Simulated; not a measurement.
# Charge state +1 of V_K in K2TiF6 (P-3m1), part 2 of 2

How does the lattice of K2TiF6 (P-3m1) respond to V_K at charge +1, and which states lie at the filling edge? The model is a cell of 54 host atoms with 1 K taken out.

Plane-wave PAW DFT, PBEsol and r2SCAN; relaxation and single points of a defect supercell at fixed charge in a uniform background.

So far: Starting point; Geometry, PBEsol.

### Step 3. Single point

Level of this step: plane-wave PAW DFT, PBEsol; single point of a charged defect supercell on the structure relaxed with PBEsol.

The relaxed structure is kept and the sampling changed to a 2×2×2 shifted mesh. This run also reports how far each state near the gap is spread.

The sampling is now a 2×2×2 shifted mesh.

Contents of qp1.point/input.yaml:

```yaml
crystal:
  checkpoint: "../qp1.relax_smeared.run"
  host: checkpoint
total_charge: 1
basis:
  ecutwfc: 420
  xc_grid: 2
hamiltonian:
  xc: pbesol
kpoints:
  mp_grid: { grid: [2, 2, 2], shift: [0.5, 0.5, 0.5] }
scf:
  occupations: { method: fermi_dirac, width: 0.01 }
  max_iter: 100
output:
  forces: true
  eigenvalues: true
  charged_corrections:
    epsilon: [2.35, 2.35, 2.3]
    static_epsilon: [9.46, 9.46, 10.69]
    defect_position: [0.666667, 0.666667, 0.650094]
  eigenstates: { localisation: true }
  populations: true
  band_densities: [{ bands: [v1, v1] }, { bands: [c1, c1] }]
  write_density: true
  write_potential: true
  volumetric_format: npy
  elf: true
checkpoint:
  read: "../qp1.relax_smeared.run"
  write: "../qp1.point.run"
  compress: false
  write_wavefunctions: false
  write_every: 100000
```

Run with:

```console
dft run input.yaml --threads 4 --pin off --max-ram 7536MiB --backend cpu --events-out ev --progress --plain --runs-dir out
```

Numbers of over 12 decimals in the logs are rounded to 6 here.

Output:

```text
[...]
crystal.checkpoint: the structure is that of <dir>, a `relax` run, at its step 5: its result, under pbesol at a charge of 1 e; 53 atoms read, 0 with a starting moment; crystal.structure_sha256 for this input is
[...]
Crystal: 53 atoms, lattice volume = 785.695 Å³
Basis set: ecut = 420 eV, 15427 PW (Γ), exchange–correlation on 144×144×128 points (8 copies of the dense FFT grid, shifted against one another)
Bands: 264, of which v1, the nominal top of the filled ones, is band 211 counted from 1 (210 counted from 0)
Symmetry: 1 space group operations
[...]
k-points: 4 of 8 (time reversal used)
[...]
Stability of the state it starts from, as read at its close in the unpolarized treatment: not read negative (Ritz values of 1 − χ₀K, real part plus size of imaginary part, from 1.1 to 1.2, by its mixing steps under no symmetry)
[...]
iter 1 solved again at ethr=5.20e-6 eV; its pass at ethr=3.10e-3 eV (dr2=2.20e-2 eV) is discarded
[...]
SCF iter  19: F=-60405.880737 eV  HF=-60405.880737 eV  |F-HF|=7.73e-8  |Δ(HF+E_count)|=  4.87e-10  Δρ=2.96e-6  dr2=9.01e-8  ethr=2.37e-11  ⟨swp⟩=6.0  Hψ=4895  notcnv=0
SCF 1 converged in 19 iterations: F = -60405.880737 eV  dr2 = 9.01e-8
[...]
WARN: The input density's exchange-correlation potential varies sharply where the density is thin. Do not read a vacuum level from v_tot or v_xc, or from such a field of the output density. [...]
SCF converged after 19 iterations
Free energy (F): -60405.880737 eV
[...]
Internal energy: -60405.843266 eV  (E = F + TS)
E sigma→0 (E₀):  -60405.862002 eV
Entropy (-TS):   -0.037471 eV (-0.707 meV/atom)
Fermi energy:    1.041618 eV
[...]
--- Forces (eV/Å), atoms counted from 1 ---
  atom   1  K     -0.00243564     0.00358020    -0.00321067
  atom   2  K     -0.00037761     0.00326934    -0.00119725
  [... 12 atoms left out ...]
  atom  15  F      0.00734403    -0.00629251     0.00629147
  [... 21 atoms left out ...]
  atom  37  F     -0.00759593    -0.00532731     0.00437105
  [... 3 atoms left out ...]
  atom  41  F      0.00794859    -0.00399044     0.00324764
  [... 2 atoms left out ...]
  atom  44  F      0.00061032    -0.00124918    -0.00012546
  [... 1 atom left out ...]
  atom  46  F     -0.00519799    -0.00101536    -0.00003442
  atom  47  F      0.00407595     0.00051124    -0.00152462
  [... 1 atom left out ...]
  atom  49  F      0.00300317     0.00211001    -0.00077570
  atom  50  F      0.00239615     0.00412777    -0.00214247
  atom  51  F     -0.00221633     0.00274550    -0.00237237
  atom  52  F     -0.00341525     0.00269185    -0.00242782
  [... 1 atom left out ...]
  max |Σ_I F_I| component: 4.12e-5 eV/Å
[...]
F Makov-Payne    = n/a  (the rows are of the electrons' constant alone; dft place-levels tells what screens the charge)
[...]
--- Band table (eV) ---
[...]
[... further k-points left out ...]
--- Löwdin populations: 53 sites ---
  site symbol       q [e]
     0      K      8.1740
     1      K      8.1740
  [... 12 atoms left out ...]
    14      F      7.4380
  [... 21 atoms left out ...]
    36      F      7.4426
  [... 3 atoms left out ...]
    40      F      7.4430
  [... 2 atoms left out ...]
    43      F      7.4427
  [... 1 atom left out ...]
    45      F      7.4404
    46      F      7.4404
  [... 1 atom left out ...]
    48      F      7.4409
    49      F      7.4405
    50      F      7.4403
    51      F      7.4407
  [... 1 atom left out ...]
  spilling = 0.002766 (of n_electrons = 422.000000)
--- Band densities, each state counted as filled ---
  window                                       electrons  max residual (eV)  cut levels
  bands: [v1, v1]                               2.000000             1.5e-9           0
  bands: [c1, c1]                               2.000000             7.1e-9           0
```

Wall time 2.6 min (4 threads of Arm Neoverse N1, shared host); peak memory 3.8 GiB.

Under PBEsol at a 2×2×2 shifted mesh the largest force component on this structure is 0.02 eV/Å.

From eigenstates.tsv, first k-point; energies on the run's zero. The participation number counts the atoms that a state is spread over, of 53; bands count from 0.

```csv
spin,band,energy (eV),occupation,participation,largest share on,share
both,206,0.984,1.99,32.3,F17,0.05
both,207,1.012,1.91,31.5,F19,0.05
both,208,1.017,1.84,28.8,F13,0.05
both,209,1.034,1.38,29.5,F17,0.07
both,210,1.044,0.86,30.4,F45,0.07
both,211,1.050,0.58,31.0,F14,0.05
both,212,6.160,0.00,8.2,Ti7,0.24
both,213,6.168,0.00,6.6,Ti9,0.24
both,214,6.173,0.00,7.2,Ti8,0.23
both,215,6.176,0.00,7.8,Ti34,0.20
both,216,6.180,0.00,6.8,Ti33,0.22
```

Valence electrons by atom (Löwdin), nearest atoms first, with the excess over far atoms of the same element, which can also hold differences between inequivalent host sites (the log counts sites from 0):

```csv
atom,distance from the centre (Å),electrons,excess
F44,2.89,7.443,-0.016
F41,2.89,7.443,-0.016
F37,2.90,7.443,-0.016
F47,2.97,7.440,-0.018
F51,2.97,7.440,-0.018
F50,2.97,7.441,-0.018
F46,2.98,7.440,-0.018
F49,2.98,7.441,-0.018
```

Electrostatic potential energy in the ac plane at fractional y = 0.667, through the centre, with atoms of K and Ti and F within 0.45 Å of it. With pseudopotentials it is smooth inside the atoms' cores, unlike the true potential.

Values in eV, 13 rows by 16 columns, each cell a mean:
```
  1   7   8   2 -21 -30 -15 -18 -10   9   9   9   9   8   5  -1
-27   1   8   8   3   0   1 -31 -25   9  11  11  10   7  -8 -33
-27   1   8  10   9   9   9   6   8  11  11  11  10   7  -8 -33
  2   7   7   8  10   9  10  10  11  11  11  11  10   9   6   0
  9   6 -26 -23   4   3   6   9  10  11  11  11  10  10  10   9
  9   7 -19 -19 -14 -27 -14   5   9  10  11  11  10  10  10   9
  5   7   8   1 -26 -37 -25   1   8  10  11  11  10  10   8   5
-25  -2   7   6  -6 -16  -9 -29 -20   9  11  11  10   8   2 -21
-37  -8   7   9   8   7   5 -20 -14   9   9   9   9   8  -3 -33
 -8   4   9  10  10  10  10   9   8   5  -2   1   6   8   5  -6
  8   7  -9  -5   8   8   9   9   7  -9 -35 -28   0   8   9   8
 10   4 -33 -28  -5 -10   0   7   7  -7 -32 -25   1   8  10  10
  9   9   1  -4 -27 -36 -21   4   8   6   1   2   7   9   9   9
```
Columns run along a (9.9 Å; values clipped at the 3rd and 97th percentile), rows up along c (9.3 Å). Atoms in or near the plane, at fractional coordinates: K at (0.00, 0.35), K at (0.67, 0.15), Ti at (0.33, 0.00), F at (0.48, 0.38), F at (0.17, 0.12), K at (0.98, 0.84), Ti at (0.33, 0.50), F at (0.48, 0.90), F at (0.17, 0.61).

Valence density in the ac plane at fractional y = 0.667, through the centre, with atoms of K and Ti and F within 0.45 Å of it. It is the smooth field of the valence electrons, not physical close to the nuclei.

Ten steps, logarithmic in the rise over the least value, from '0' (0 e/Å³) to '9' (11 e/Å³), each cell a mean:
```
1100012689854553100000000011
4310011356547986200000001245
7520001122247996300000002467
7631001111135774200000002577
7531000000012332000000002577
5420000000000100000000001356
2111221100000000000000000122
0014664210000000000000000000
0036997421111000000000000000
0036997444421000000000000000
0024675578752100000000000000
0011333689963110000000000000
3210112589864442100000000012
6531011356656875200000000245
7642011122248996300000001367
7752001111136885200000001467
7641000000023543100000001357
4321000000001111123321000134
1112232100000001356642000011
0024664210000001467764100000
0136997421111002477764100000
0136997444321101367753100000
0024665578741100134431000000
0001223699862221011100000000
```
Columns run along a (9.9 Å), rows up along c (9.3 Å). Atoms in or near the plane, at fractional coordinates: K at (0.00, 0.35), K at (0.67, 0.15), Ti at (0.33, 0.00), F at (0.48, 0.38), F at (0.17, 0.12), K at (0.98, 0.84), Ti at (0.33, 0.50), F at (0.48, 0.90), F at (0.17, 0.61).

ELF in the ac plane at fractional y = 0.667, through the centre, with atoms of K and Ti and F within 0.45 Å of it. It is the smooth field of the valence electrons, not physical close to the nuclei.

Ten even steps from '_' (0.00) to '@' (0.86), each cell a mean:
```
--..__________==**==**--++%%%%##--________________..--==
@@##::________..==++--==%%##%%@@**..____________..++%%@@
@@@@**______________..**%%**%%@@**..____________--%%@@@@
%%@@##..____________..++%%@@@@%%++..____________++@@@@##
@@@@**..______________::++####++::______________++@@@@%%
@@##::__________________..::::..________________::##@@@@
++::__::++++==..__________________________________..==++
____--##@@@@%%++..______________________________________
__..**@@%%##%%**..______________________________________
__..**@@%%##%%==::--::__________________________________
____==##%%%%**--******--________________________________
______--++==::==++..==++....::::________________________
**==..________--**==**==--####**--________________..==**
@@@@**..______..--++==--##%%@@%%++..______________++%%@@
%%@@%%--____________..**%%**%%@@**..____________::##@@@@
##@@@@==____________..**%%%%@@%%++______________::%%@@%%
@@@@%%::______________==##%%%%++..______________..##@@@@
@@##--__________________..--::__..==****==..______--##%%
::..__--++**==..______________..++@@@@@@@@**..______..::
____==%%@@@@%%==..____________--%%@@%%@@@@%%--__________
__..**@@####%%**..____________--@@@@##%%@@%%--__________
__..**@@####%%==::--..________..##@@@@@@@@##..__________
__..==%%@@%%++--******::________::##@@@@##--____________
____..--++==..++==..++==..----..__..::::..______________
```
Columns run along a (9.9 Å), rows up along c (9.3 Å). Atoms in or near the plane, at fractional coordinates: K at (0.00, 0.35), K at (0.67, 0.15), Ti at (0.33, 0.00), F at (0.48, 0.38), F at (0.17, 0.12), K at (0.98, 0.84), Ti at (0.33, 0.50), F at (0.48, 0.90), F at (0.17, 0.61).

### Step 4. Single point, r2SCAN

r2SCAN on the same structure is run to see how far the result rests on the functional, though not on the errors that semilocal functionals share; the sampling changes too, to one point at (¼, ¼, ¼), so differences hold both changes.

The sampling is now one point at (¼, ¼, ¼).

Contents of qp1.r2scan/input.yaml:

```yaml
crystal:
  checkpoint: "../qp1.relax_smeared.run"
  host: checkpoint
total_charge: 1
basis:
  ecutwfc: 500
  xc_grid: 2
hamiltonian:
  xc: r2scan
kpoints:
  mp_grid: { grid: [1, 1, 1], shift: [0.25, 0.25, 0.25] }
scf:
  occupations: { method: fermi_dirac, width: 0.01 }
  max_iter: 100
output:
  forces: true
  eigenvalues: true
  charged_corrections:
    epsilon: [2.35, 2.35, 2.3]
    static_epsilon: [9.46, 9.46, 10.69]
    defect_position: [0.666667, 0.666667, 0.650094]
checkpoint:
  write: "../qp1.r2scan.run"
  compress: false
  write_wavefunctions: false
  write_every: 100000
```

Output:

```text
[...]
Crystal: 53 atoms, lattice volume = 785.695 Å³
Basis set: ecut = 500 eV, 19929 PW (Γ), exchange–correlation on 150×150×144 points (8 copies of the dense FFT grid, shifted against one another)
Bands: 264, of which v1, the nominal top of the filled ones, is band 211 counted from 1 (210 counted from 0)
Symmetry: 1 space group operations
[...]
k-points: 1
[...]
SCF iter   1: F=—  HF=-61223.517855 eV  |F-HF|=—  |Δ(HF+E_count)|=         —  Δρ=1.95e-2  dr2=3.49e0  dr2_τ=1.45e0  ethr=1.77e-3  ⟨swp⟩=5.0  Hψ=1026  notcnv=0  defer=17
[...]
SCF iter   5: F=—  HF=-61223.973545 eV  |F-HF|=—  |Δ(HF+E_count)|=   4.66e-4  Δρ=4.47e-3  dr2=2.56e-1  dr2_τ=8.93e-3  ethr=9.33e-5  ⟨swp⟩=3.0  Hψ=526  notcnv=0  defer=15
[...]
E sigma→0 (E₀):  -61223.921586 eV
Entropy (-TS):   -0.041780 eV (-0.788 meV/atom)
Fermi energy:    0.522885 eV
[...]
--- Forces (eV/Å), atoms counted from 1 ---
  atom   1  K     -0.00346685     0.00128568    -0.00945991
  atom   2  K     -0.00029541     0.00342599    -0.00822493
  [... 12 atoms left out ...]
  atom  15  F     -0.03018438     0.01894824    -0.03507415
  [... 21 atoms left out ...]
  atom  37  F      0.02576220     0.01415632    -0.02396445
  [... 3 atoms left out ...]
  atom  41  F     -0.02489576     0.01566288    -0.02502981
  [... 2 atoms left out ...]
  atom  44  F      0.00071641    -0.02897766    -0.02352229
  [... 1 atom left out ...]
  atom  46  F     -0.00054384     0.03030157     0.01780449
  atom  47  F     -0.00044022     0.03160149     0.01604201
  [... 1 atom left out ...]
  atom  49  F     -0.02593102    -0.01537555     0.01864611
  atom  50  F     -0.02685499    -0.01473145     0.01675890
  atom  51  F      0.02732538    -0.01621583     0.01643895
  atom  52  F      0.02581529    -0.01483338     0.01691804
  [... 1 atom left out ...]
  max |Σ_I F_I| component: 1.74e-3 eV/Å
[...]
--- Band table (eV) ---
[...]
[key lines of the parts left out:]
SCF converged after 29 iterations
Free energy (F): -61223.942475 eV
```

It took 88 s on 4 threads; peak memory 1.9 GiB.

Under r2SCAN at one point at (¼, ¼, ¼) the largest force component on this structure is 0.04 eV/Å. Filled and empty levels lie 0.00 eV apart, against 0.00 eV under PBEsol at the same k-points.

From the caveats of place-levels on the PBEsol run of this state at a 2×2×2 shifted mesh, each cut to its opening words:

- charge +1: it parts from the run at its places by a charge that spreads by about 3.6 Å along one vector (1.5 Å or more is wide), by its potential at epsilon [2.35, 2.35, [...]
- charge +1: its displacements don't fall off away from the defect: farther atoms stand 0.066 Å off the host's places

### Step 5. Results

| Quantity | Value |
| --- | --- |
| charge | +1 |
| total moment | none, the run has no spin polarisation |
| energy over the lowest state of this charge, uncorrected | 0.05 eV |
| energy gained in the first finished relaxation of this state as set up | 0.62 eV, from the randomly displaced start |
| largest displacement from the ideal sites (PBEsol) | 0.25 Å |
| atoms nearest to the centre (PBEsol) | F 2.89, F 2.89, F 2.90, F 2.97, F 2.97, F 2.97, F 2.98, F 2.98, F 2.98 Å |
| states at the filling edge | filled in part |

At charge +1 the cell relaxes by 0.62 eV from its start (a figure that depends in part on that start) in its first finished relaxation; after the last one (PBEsol) atoms stand up to 0.25 Å from the ideal sites. place-levels (PBEsol) holds charge +1 at 2 μB (lowest) and 0 μB (0.05 eV over the lowest), and puts (+1/0) at 0.00 eV (with band filling) above the valence top, with a gap of 5.01 eV. Another run of this charge, with another spin or start, lies 0.05 eV lower under PBEsol at a 2×2×2 shifted mesh, a margin that sampling or further relaxation can turn. The energy fell by 0.621 eV from the randomly displaced start; against the sites as typed, K29 ends farthest off, by 0.25 Å, once the mean shift is taken out. Under PBEsol at a 2×2×2 shifted mesh, some levels at the filling edge are filled in part, under a smearing of 0.01 eV. Fixed occupations did not converge here, and a width of 0.01 eV did. Limits: PBEsol makes the gap too small and tends to spread out bound carriers.

[Logs are printed without paths, hosts, clocks, repeated set-up lines and the standing remarks that a program may print on its own settings, such as how far it seeks lower states.]

[Hosts, paths, dates, database ids (printed as entryN), source tags and the programs' standing remarks are cut or masked in the printed files.]

[A defect's name tells the site on which it was built; relaxed atoms can leave that site.]

[For some hosts the program warned that the k-mesh of the response run may be too coarse for force constants and the static dielectric constant; such warnings are not shown here.]
